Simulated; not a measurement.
# Magnetic state of GdAg2 from several starts, part 2 of 2

Wanted: the moments of GdAg2 and the energy of each order that was tried.

Plane-wave spin-polarised DFT; first run at PBEsol with U = 6 eV on Gd f; each input names its own settings.

So far, largest site moment (μB): step 2 (order 1, typed as ferro +) 7.11; step 3 (start 2: antiferro q=(0,0,1/2) +−) 7.12.

In doubt: couplings from runs with rigid moments are approximate, which bears on exchange couplings and what follows from them.

## 4. Start 3: antiferro q=(1/2,1/2,1/2) +−

Level of this step: PBEsol with U = 6 eV on Gd f; plane-wave spin-polarised DFT, collinear, default PAW files, self-consistent single point.

The density is converged from the given moments; the state reached depends on that start.

This order needs a doubled cell of 6 atoms.

This run holds the same structure in another cell (a 5.373 → 10.746 Å, b 5.373 → 9.352 Å, c 10.746 → 3.743 Å, α 139.2 → 90.0°, β 139.2 → 69.6°, γ 59.0 → 29.5°).

Input file input.yaml:

```yaml
crystal:
  lattice:
    - [-3.743, 3.743, 9.352]
    - [0.0, 0.0, 9.352]
    - [0.0, 3.743, 0.0]
  atoms:
    - { symbol: Gd, position: [0.0, 0.0, 0.0], spin: 7.0 }
    - { symbol: Gd, position: [0.5, 0.0, 0.0], spin: -7.0 }
    - { symbol: Ag, position: [0.0, 0.327, 0.0] }
    - { symbol: Ag, position: [0.5, 0.327, 0.0] }
    - { symbol: Ag, position: [0.0, 0.673, 0.0] }
    - { symbol: Ag, position: [0.5, 0.673, 0.0] }
magnetization:
  spin_polarized: true
kpoints:
  mp_grid: { grid: [7, 14, 14] }
hamiltonian:
  xc: pbesol
  hubbard:
    sites: [{ species: Gd, l: f, u_eff: 6.0 }]
    projectors: ortho-atomic
scf:
  occupations: { method: fermi_dirac, width: 0.1 }
  lower_state_search: "off"
checkpoint:
  write: ground.run
  compress: false
  write_wavefunctions: false
  write_every: 100000
```

Started as:

```
$ dft run input.yaml --threads 4 --pin off --max-ram 8192MiB --backend cpu --events-out ev --progress --plain --runs-dir out
```

Numbers of over 12 decimals in the logs are rounded to 6 here.

What it wrote:

```text
[...]
Crystal: 6 atoms, lattice volume = 131.022 Å³
Basis set: ecut = 420 eV, 2535 PW (Γ)
Bands: 76, of which v1, the nominal top of the filled ones, is band 56 counted from 1 (55 counted from 0)
Symmetry: 16 space group operations
[...]
k-points: 144 of 1372
[...]
Starting moments: Σ|m| = 14 μB on 2 of 6 sites
[...]
Per-site moments (μB) at R_I (Å): [(7.108849, 1.261468), (-7.108849, 1.261468), (0.000572404, 1.242935), (-0.000572404, 1.242935), (0.000572404, 1.242935), (-0.000572404, 1.242935)]
Free energy (F): -48546.333176 eV
[...]
Internal energy: -48546.238888 eV  (E = F + TS)
E sigma→0 (E₀):  -48546.286032 eV
Entropy (-TS):   -0.094288 eV (-15.715 meV/atom)
Fermi energy:    15.267150 eV
[...]
Occupation matrices written to <dir>
[key lines of the parts left out:]
SCF converged after 15 iterations
Magnetization: 0.0000 μB (56.0000 up, 56.0000 down)
```

Wall time 31 s (4 threads of Arm Neoverse V2, shared host); peak memory 2.2 GiB.

Site moment by atom:

| atom | site moment (μB) |
| --- | --- |
| Gd1 | 7.11 |
| Gd2 | -7.11 |
| Ag3 | 0.00 |
| Ag4 | 0.00 |
| Ag5 | 0.00 |
| Ag6 | 0.00 |

The run ends antiferromagnetic, with moments up to 7.11 μB, 0.167 meV an atom below the first run in free energy.

## 5. Order 4, typed as antiferro q=(0,1/2,0) +−

This order needs a doubled cell of 6 atoms.

This run holds the same structure in another cell (a 10.746 → 5.373 Å, b 9.352 → 10.746 Å, c 3.743 → 5.373 Å, α 90.0 → 139.2°, β 69.6 → 139.2°, γ 29.5 → 59.0°).

input.yaml, the sections that differ from step 4:

```yaml
crystal:
  lattice:
    - [-1.8715, 1.8715, 4.676]
    - [3.743, -3.743, 9.352]
    - [1.8715, 1.8715, -4.676]
  atoms:
    - { symbol: Gd, position: [0.0, 0.0, 0.0], spin: 7.0 }
    - { symbol: Gd, position: [0.0, 0.5, 0.0], spin: -7.0 }
    - { symbol: Ag, position: [0.327, 0.1635, 0.0] }
    - { symbol: Ag, position: [0.327, 0.6635, 0.0] }
    - { symbol: Ag, position: [0.673, 0.3365, 0.0] }
    - { symbol: Ag, position: [0.673, 0.8365, 0.0] }
kpoints:
  mp_grid: { grid: [14, 7, 14] }
# magnetization, hamiltonian, scf, checkpoint: as in step 4
```

What it wrote:

```text
[...]
Crystal: 6 atoms, lattice volume = 131.022 Å³
Basis set: ecut = 420 eV, 2555 PW (Γ), FFT grids on a1+a3, a2+2a3, a3
Bands: 76, of which v1, the nominal top of the filled ones, is band 56 counted from 1 (55 counted from 0)
Symmetry: 4 space group operations
[...]
k-points: 372 of 1372
[...]
Starting moments: Σ|m| = 14 μB on 2 of 6 sites
[...]
Per-site moments (μB) at R_I (Å): [(7.122102, 1.261468), (-7.122102, 1.261468), (-0.000871952, 1.242935), (0.000871952, 1.242935), (0.000871952, 1.242935), (-0.000871952, 1.242935)]
Free energy (F): -48546.341380 eV
[...]
Internal energy: -48546.249288 eV  (E = F + TS)
E sigma→0 (E₀):  -48546.295334 eV
Entropy (-TS):   -0.092092 eV (-15.349 meV/atom)
Fermi energy:    15.268429 eV
[...]
Occupation matrices written to <dir>
[key lines of the parts left out:]
SCF converged after 15 iterations
Magnetization: 0.0000 μB (56.0000 up, 56.0000 down)
```

The job ended after 81 s (4 threads; peak memory 4.7 GiB).

The run ends antiferromagnetic, with moments up to 7.12 μB, 1.53 meV an atom below the first run in free energy.

## 6. Energies of the orders

Lowest of the starts tried; no proof of the ground state. Ranking, by row:

| typed order | final state | order kept | energy over the lowest (meV an atom) | energy (meV a magnetic atom) | largest moment (μB) | net moment (μB a cell) | atoms |
| --- | --- | --- | --- | --- | --- | --- | --- |
| antiferro q=(0,0,1/2) +- | antiferromagnetic | yes | 0 | 0 | 7.123 | 0 | 6 |
| antiferro q=(0,1/2,0) +- | antiferromagnetic | yes | 0.109 | 0.328 | 7.122 | 0 | 6 |
| antiferro q=(1/2,1/2,1/2) +- | antiferromagnetic | yes | 1.477 | 4.43 | 7.109 | 0 | 6 |
| ferro + | ferromagnetic | yes | 1.643 | 4.93 | 7.106 | 7.28 | 3 |

## 7. Check by the couplings

Couplings from a run on the lowest state (rigid moments), the nearest shells, then any above a tenth of the largest J:

| pair | distance (Å) | mean J (meV) | range within the shell (meV) |
| --- | --- | --- | --- |
| Gd–Gd | 3.74 | -0.621 | 0 |
| Gd–Gd | 5.29 | -0.330 | 0.048 |
| Gd–Gd | 5.37 | -0.259 | 0.013 |
| Gd–Gd | 7.49 | 0.107 | 0 |
| Gd–Gd | 7.54 | -0.0220 | 0 |
| Gd–Gd | 8.37 | -0.0172 | 0 |
| Gd–Gd | 9.21 | 0.158 | 0.011 |
| Gd–Gd | 9.35 | 0.183 | 0 |

With E = −Σ J e·e over ordered pairs, summed pair by pair out to 11.87 Å, the orders cost (meV a magnetic atom):

| typed order | self-consistent | from the couplings |
| --- | --- | --- |
| antiferro q=(0,0,1/2) +- | 0.0 | 0.0 |
| antiferro q=(0,1/2,0) +- | 0.3 | 1.3 |
| antiferro q=(1/2,1/2,1/2) +- | 4.4 | 5.2 |
| ferro + | 4.9 | 6.6 |

## 8. What came out

```
lowest state found                : antiferromagnetic (typed antiferro q=(0,0,1/2) +−)
largest site moment in that state : 7.12 μB
net moment a cell in that state   : 0 μB
next state                        : antiferromagnetic, 0.328 meV a magnetic atom higher
```

What this shows: Of the runs that finished, the antiferromagnetic state from the start «antiferro q=(0,0,1/2) +−» lies lowest, with moments up to 7.12 μB, 0.33 meV a magnetic atom below the next, another antiferromagnetic state. The two lowest states lie so close that the mesh, the functional or spin–orbit coupling could swap them. The moments on Gd change by no more than 1 % between the orders, so they keep their size. The couplings rank the orders as the self-consistent runs do; the largest miss is 1.71 meV, on an order at 4.93 meV. These are free energies at a smearing of 0.1 eV; extrapolated to zero width the step to the next state is 1.85 meV a magnetic atom.

What this leaves open: Only free energies at a smearing of 0.1 eV are compared; with states at the Fermi level the differences shift at zero width. Only 4 distinct collinear end states were compared; further patterns, canted and longer-period orders are not in the ranking. The cell is a database entry; whether it is the phase that this substance takes at low temperature was not checked, so the results belong to this structure alone. The program's own search for lower states was off in the run that this rests on. The 4f shell is half filled, so it carries no orbital moment to first order.

[Logs and program files are shortened in this print: banners, set-up blocks, solver, clock and traceback lines can be left out without a mark of their own.]

[Logs are printed without paths, hosts, clocks, repeated set-up lines and the standing remarks that a program may print on its own settings, such as how far it seeks lower states.]

[Hosts, paths, dates, database ids (printed as entryN), source tags and the programs' standing remarks are cut or masked in the printed files.]

[Where a cell is said to come from a database of computed structures, the database is the Materials Project.]
